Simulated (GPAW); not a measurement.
## A GW run on KF (Carobbiite) in GPAW, with inputs changed

A base run on KF (Carobbiite), then changed inputs.

Program: GPAW 26.7.0. Level of theory: PBE and many-body steps on it, plane waves. Results are calculated unless marked as measured.

## (1) Set-up

The structure is cubic, space group Fm-3m (No. 225). The conventional cell has a = 5.344 Å, b = 5.344 Å, c = 5.344 Å, α = 90.00°, β = 90.00°, γ = 90.00°. K has 6 F at 2.67 Å nearest. Nearest to F lie 6 K at 2.67 Å. Farther neighbours and most contacts between anions are not listed.

Structure file:

```xyz
2
Lattice="0.0000 2.6719 2.6719 2.6719 0.0000 2.6719 2.6719 2.6719 0.0000" Properties=species:S:1:pos:R:3 pbc="T T T"
K     0.0000    0.0000    0.0000
F     2.6719    2.6719    2.6719
```

The cell and positions come from the Crystallography Open Database and are kept as given unless a step says otherwise.

## (2) Base

This step: GPAW 26.7.0; G0W0 on PBE, plane waves, PAW.

Now the one-shot GW correction: screening in the RPA, then the self-energy of the levels asked for.

The input, run.py:

```python
import json
import numpy as np
from gpaw.mpi import world
from gpaw.response.g0w0 import G0W0

gw = G0W0('full.gpw',
    filename='gw',
    kpts=[0],
    bands=(6, 10),
    ecut=60,
    nbands=40,
    integrate_gamma='WS',
    ppa=True)
gw.calculate()
res = {mode: {k: v for k, v in r.items() if k != 'sigma_eskwn'}
       for mode, r in gw.all_results.items()}

if world.rank == 0:
    with open('result.json', 'w') as f:
        json.dump(res, f, default=lambda x: x.tolist())
```

On the command line:

```sh
$ mpirun -n 4 gpaw python run.py
```

Numbers of over 12 decimals in the logs are rounded to 6 here.

The program printed:

```text
Using integrator: PointIntegrator
FrequencyGridDescriptor(from 0.000+0.000j to 0.000+27.211j eV, 2 points)
Nonperiodic BCs:  [False False False]
Using integrator: PointIntegrator
FrequencyGridDescriptor(from 0.000+0.000j to 0.000+27.211j eV, 2 points)
Nonperiodic BCs:  [False False False]
  ___  _ _ _
 |   || | | |
 | | || | | |
 |__ ||_____|
 |___|

BZ k-points: Symmetries present (total): 48

  [... matrices ...]
216 k-points: 6 x 6 x 6 Monkhorst-Pack grid + [1/12,1/12,1/12]
16 k-points in the irreducible part of the Brillouin zone
       k-points in crystal coordinates                weights
   0:     0.00000000    0.00000000    0.00000000          1/216
   1:     0.16666667    0.16666667    0.00000000          6/216
   2:     0.16666667    0.16666667    0.16666667          8/216
   3:     0.33333333    0.16666667    0.16666667         12/216
   4:     0.33333333    0.33333333   -0.33333333         12/216
   5:     0.33333333    0.33333333    0.00000000          6/216
   6:     0.33333333    0.33333333    0.16666667         24/216
   7:     0.33333333    0.33333333    0.33333333          8/216
   8:     0.50000000    0.33333333   -0.33333333         24/216
   9:     0.50000000    0.33333333   -0.16666667         12/216
          ...
  15:     0.50000000    0.50000000    0.50000000          4/216

Distributing spins, k-points and bands (1 x 1 x 4) over 4 processes
Number of blocks: 1

Quasi particle states:
k-points (IBZ indices): [0]
Band range: (6, 10)
  [... matrices ...]
Computational parameters:
Plane wave cut-off: 60 eV
Number of bands: 40
Coulomb cutoff: None
Broadening: 0.1 eV

fxc modes: GW
Kernel: RPA
Using Godby-Needs plasmon-pole approximation:
  Fitting energy: i*E0, E0 = 1.000 Hartree
Summing all q:

Calculating screened Coulomb potential
No Coulomb truncation
FrequencyGridDescriptor(from 0.000+0.000j to 0.000+27.211j eV, 2 points)
Removing empty qpoint cache files...

Calculating chi0 body with:
    Ground state adapter containing:
    Number of spins: 1
    Number of kpoints: 216
    Number of irreducible kpoints: 16
    Number of completely occupied states: 8
    Number of partially occupied states: 8
    Occupied states memory: 1.6875 M / cpu

    Linear response parametrization:
    q_c: [1.3877787807814457e-17, 1.3877787807814457e-17, 1.3877787807814457e-17]
    Number of frequency points: 2
    Planewave cutoff: 60.0
    Number of bands: 40
    Number of planewaves: 51
    Broadening (eta): 1e-06
    comm.size: 4
    kncomm.size: 4
    blockcomm.size: 1

    Memory estimate of potentially large arrays:
        chi0_wGG: 0.079376 M / cpu
Integrating chi0 body.

Symmetries of q_c:
    Direct symmetries (Uq -> q): 48
    Indirect symmetries (TUq -> q): 0
In total 48 allowed symmetries.

  [... matrices ...]
16 groups of equivalent kpoints. 92.592593% reduction.

Integral kind: response function
Integrating chi0 head and wings.

Symmetries of q_c:
    Direct symmetries (Uq -> q): 48
    Indirect symmetries (TUq -> q): 0
In total 48 allowed symmetries.

  [... matrices ...]
16 groups of equivalent kpoints. 92.592593% reduction.

Integral kind: response function wings

Calculating chi0 body with:
    Ground state adapter containing:
    Number of spins: 1
    Number of kpoints: 216
    Number of irreducible kpoints: 16
    Number of completely occupied states: 8
    Number of partially occupied states: 8
[... the further q-points ...]

Results:
f:      Occupation numbers
eps:     KS-eigenvalues [eV]
vxc:     KS vxc [eV]
exx:     Exact exchange [eV]
sigma:   Self-energies [eV]
dsigma:  Self-energy derivatives
Z:       Renormalization factors
qp:      QP-energies [eV]

k-point 0 (0): (0.000, 0.000, 0.000)                GW
band       f     eps     vxc     exx   sigma  dsigma       Z      qp
                                                                   GW
   6   1.000  -0.351 -23.011 -30.632   4.703  -0.219   0.820  -2.744
   7   1.000  -0.351 -23.011 -30.632   4.703  -0.219   0.820  -2.744
   8   0.000   5.830  -8.812  -4.829  -2.708  -0.107   0.903   6.982
   9   0.000  10.304 -11.318  -5.387  -2.730  -0.116   0.896  13.173
```

The job ended after 48 s (4 MPI ranks of Intel Xeon Platinum 8259CL at 2.50GHz (Skylake/Cascade Lake), shared host; peak memory 1.3 GiB).

Numbers from this step:

| Quantity | Value |
| --- | --- |
| G0W0 gap on the points computed | 9.726 eV |
| least direct G0W0 gap on the computed points | 9.726 eV |
| Z at the valence top | 0.8200 |
| Z at the conduction bottom | 0.9033 |
| starting gap on the mesh | 6.182 eV |
| k of the valence top | 0, 0, 0 |
| k of the conduction bottom | 0, 0, 0 |

The gap on the mesh goes from 6.18 eV to 9.73 eV, a correction of +3.54 eV.

## (3) Fit frequency of the plasmon pole

Changes to run.py since step 2:

```diff
@@ -9,6 +9,7 @@
     bands=(6, 10),
-    ecut=60,
-    nbands=40,
+    ecut=80,
+    nbands=61,
     integrate_gamma='WS',
-    ppa=True)
+    ppa=True,
+    E0=10.0)
 gw.calculate()
```

On the command line:

```sh
$ mpirun -n 4 gpaw python run.py
```

The program printed:

```text
Using integrator: PointIntegrator
FrequencyGridDescriptor(from 0.000+0.000j to 0.000+10.000j eV, 2 points)
Nonperiodic BCs:  [False False False]
Using integrator: PointIntegrator
FrequencyGridDescriptor(from 0.000+0.000j to 0.000+10.000j eV, 2 points)
Nonperiodic BCs:  [False False False]
  ___  _ _ _
 |   || | | |
 | | || | | |
 |__ ||_____|
 |___|

BZ k-points: Symmetries present (total): 48

  [... matrices ...]
216 k-points: 6 x 6 x 6 Monkhorst-Pack grid + [1/12,1/12,1/12]
16 k-points in the irreducible part of the Brillouin zone
       k-points in crystal coordinates                weights
   0:     0.00000000    0.00000000    0.00000000          1/216
   1:     0.16666667    0.16666667    0.00000000          6/216
   2:     0.16666667    0.16666667    0.16666667          8/216
[...]
9:     0.50000000    0.33333333   -0.16666667         12/216
          ...
  15:     0.50000000    0.50000000    0.50000000          4/216

Distributing spins, k-points and bands (1 x 1 x 4) over 4 processes
Number of blocks: 1

Quasi particle states:
k-points (IBZ indices): [0]
Band range: (6, 10)
  [... matrices ...]
Computational parameters:
Plane wave cut-off: 80 eV
Number of bands: 61
Coulomb cutoff: None
Broadening: 0.1 eV

fxc modes: GW
Kernel: RPA
Using Godby-Needs plasmon-pole approximation:
  Fitting energy: i*E0, E0 = 0.367 Hartree
Summing all q:

Calculating screened Coulomb potential
No Coulomb truncation
FrequencyGridDescriptor(from 0.000+0.000j to 0.000+10.000j eV, 2 points)
Removing empty qpoint cache files...

Calculating chi0 body with:
    Ground state adapter containing:
    Number of spins: 1
    Number of kpoints: 216
    Number of irreducible kpoints: 16
    Number of completely occupied states: 8
    Number of partially occupied states: 8
    Occupied states memory: 1.6875 M / cpu

    Linear response parametrization:
    q_c: [1.3877787807814457e-17, 1.3877787807814457e-17, 1.3877787807814457e-17]
    Number of frequency points: 2
    Planewave cutoff: 80.0
    Number of bands: 61
    Number of planewaves: 59
    Broadening (eta): 1e-06
    comm.size: 4
    kncomm.size: 4
    blockcomm.size: 1

    Memory estimate of potentially large arrays:
        chi0_wGG: 0.106232 M / cpu
Integrating chi0 body.

Symmetries of q_c:
    Direct symmetries (Uq -> q): 48
    Indirect symmetries (TUq -> q): 0
In total 48 allowed symmetries.

  [... matrices ...]
16 groups of equivalent kpoints. 92.592593% reduction.

Integral kind: response function
Integrating chi0 head and wings.

Symmetries of q_c:
    Direct symmetries (Uq -> q): 48
    Indirect symmetries (TUq -> q): 0
In total 48 allowed symmetries.

  [... matrices ...]
16 groups of equivalent kpoints. 92.592593% reduction.

Integral kind: response function wings

Calculating chi0 body with:
    Ground state adapter containing:
    Number of spins: 1
    Number of kpoints: 216
    Number of irreducible kpoints: 16
    Number of completely occupied states: 8
    Number of partially occupied states: 8
[... the further q-points ...]

Results:
f:      Occupation numbers
eps:     KS-eigenvalues [eV]
vxc:     KS vxc [eV]
exx:     Exact exchange [eV]
sigma:   Self-energies [eV]
dsigma:  Self-energy derivatives
Z:       Renormalization factors
qp:      QP-energies [eV]

k-point 0 (0): (0.000, 0.000, 0.000)                GW
band       f     eps     vxc     exx   sigma  dsigma       Z      qp
                                                                   GW
   6   1.000  -0.351 -23.011 -30.632   4.819  -0.263   0.792  -2.570
   7   1.000  -0.351 -23.011 -30.632   4.819  -0.263   0.792  -2.570
   8   0.000   5.830  -8.812  -4.829  -2.724  -0.125   0.889   6.949
   9   0.000  10.304 -11.318  -5.387  -2.844  -0.132   0.884  13.032
```

It took 73 s on 4 MPI ranks; peak memory 1.5 GiB.

This step gave:

* G0W0 gap on the points computed: 9.520 eV
* least direct G0W0 gap on the computed points: 9.520 eV
* Z at the valence top: 0.7920
* Z at the conduction bottom: 0.8892
* starting gap on the mesh: 6.182 eV
* k of the valence top: 0, 0, 0
* k of the conduction bottom: 0, 0, 0

Against G0W0 in GPAW (6×6×6 mesh, 40 bands, screening to 60 eV, Godby-Needs plasmon pole), the gap moves by −0.206 eV.

## (4) Bands and relbands together

Changes to run.py since step 3:

```diff
@@ -13,3 +13,3 @@
     ppa=True,
-    E0=10.0)
+    relbands=(-1, 1))
 gw.calculate()
```

On the command line:

```sh
$ mpirun -n 4 gpaw python run.py
```

The program printed:

```text
Using integrator: PointIntegrator
FrequencyGridDescriptor(from 0.000+0.000j to 0.000+27.211j eV, 2 points)
Nonperiodic BCs:  [False False False]
Using integrator: PointIntegrator
FrequencyGridDescriptor(from 0.000+0.000j to 0.000+27.211j eV, 2 points)
Nonperiodic BCs:  [False False False]

--- the script ended with ---
ValueError: Use bands or relbands!
```

Wall time 14 s (4 MPI ranks); peak memory 0.58 GiB.

The run stopped with an error after 14 s.

The program's words: ValueError: Use bands or relbands!

The fault put into this input: bands and relbands together.

## (5) Side by side

Times are wall times on 4 MPI ranks of Intel Xeon Platinum 8259CL at 2.50GHz (Skylake/Cascade Lake), shared host, good to a factor of about two.

| run | mesh | bands | screening cutoff (eV) | DFT gap (eV) | gap on the mesh (eV) | direct (eV) | time |
| --- | --- | --- | --- | --- | --- | --- | --- |
| base | 6×6×6 | 40 | 60 | 6.182 | 9.726 | 9.726 | 48 s |
| fit frequency of the plasmon pole | 6×6×6 | 61 | 80 | 6.182 | 9.520 | 9.520 | 73 s |

## (6) Summary of results

```json
{"base": "9.726 eV", "fit frequency of the plasmon pole": "9.520 eV", "known limits": "not at the basis limit"}
```

In words: Fit frequency of the plasmon pole: −0.206 eV against base (keys changed: ecut_chi, nbands and E0; the shift is their joint effect). Bands and cutoff are finite, so the gap is not at the basis limit. The miss can reach some tenths of an eV and take either sign; the mesh is an error of its own. These stock PAW sets were not made for GW. In the G0W0 runs levels were corrected at 1 k point alone, so a gap called «on the mesh» is the least over those, and an edge elsewhere would be missed.

[Paths, hosts, dates, memory and timing lines, banners, echoed tables and standing remarks are left out of the program output.]

[Logs are printed without paths, hosts, clocks, repeated set-up lines and the standing remarks that a program may print on its own settings, such as how far it seeks lower states.]

[Runs of the session that timed out or met a known fault of the program may be left out.]

[Hosts, paths, dates, database ids (printed as entryN), source tags and the programs' standing remarks are cut or masked in the printed files.]
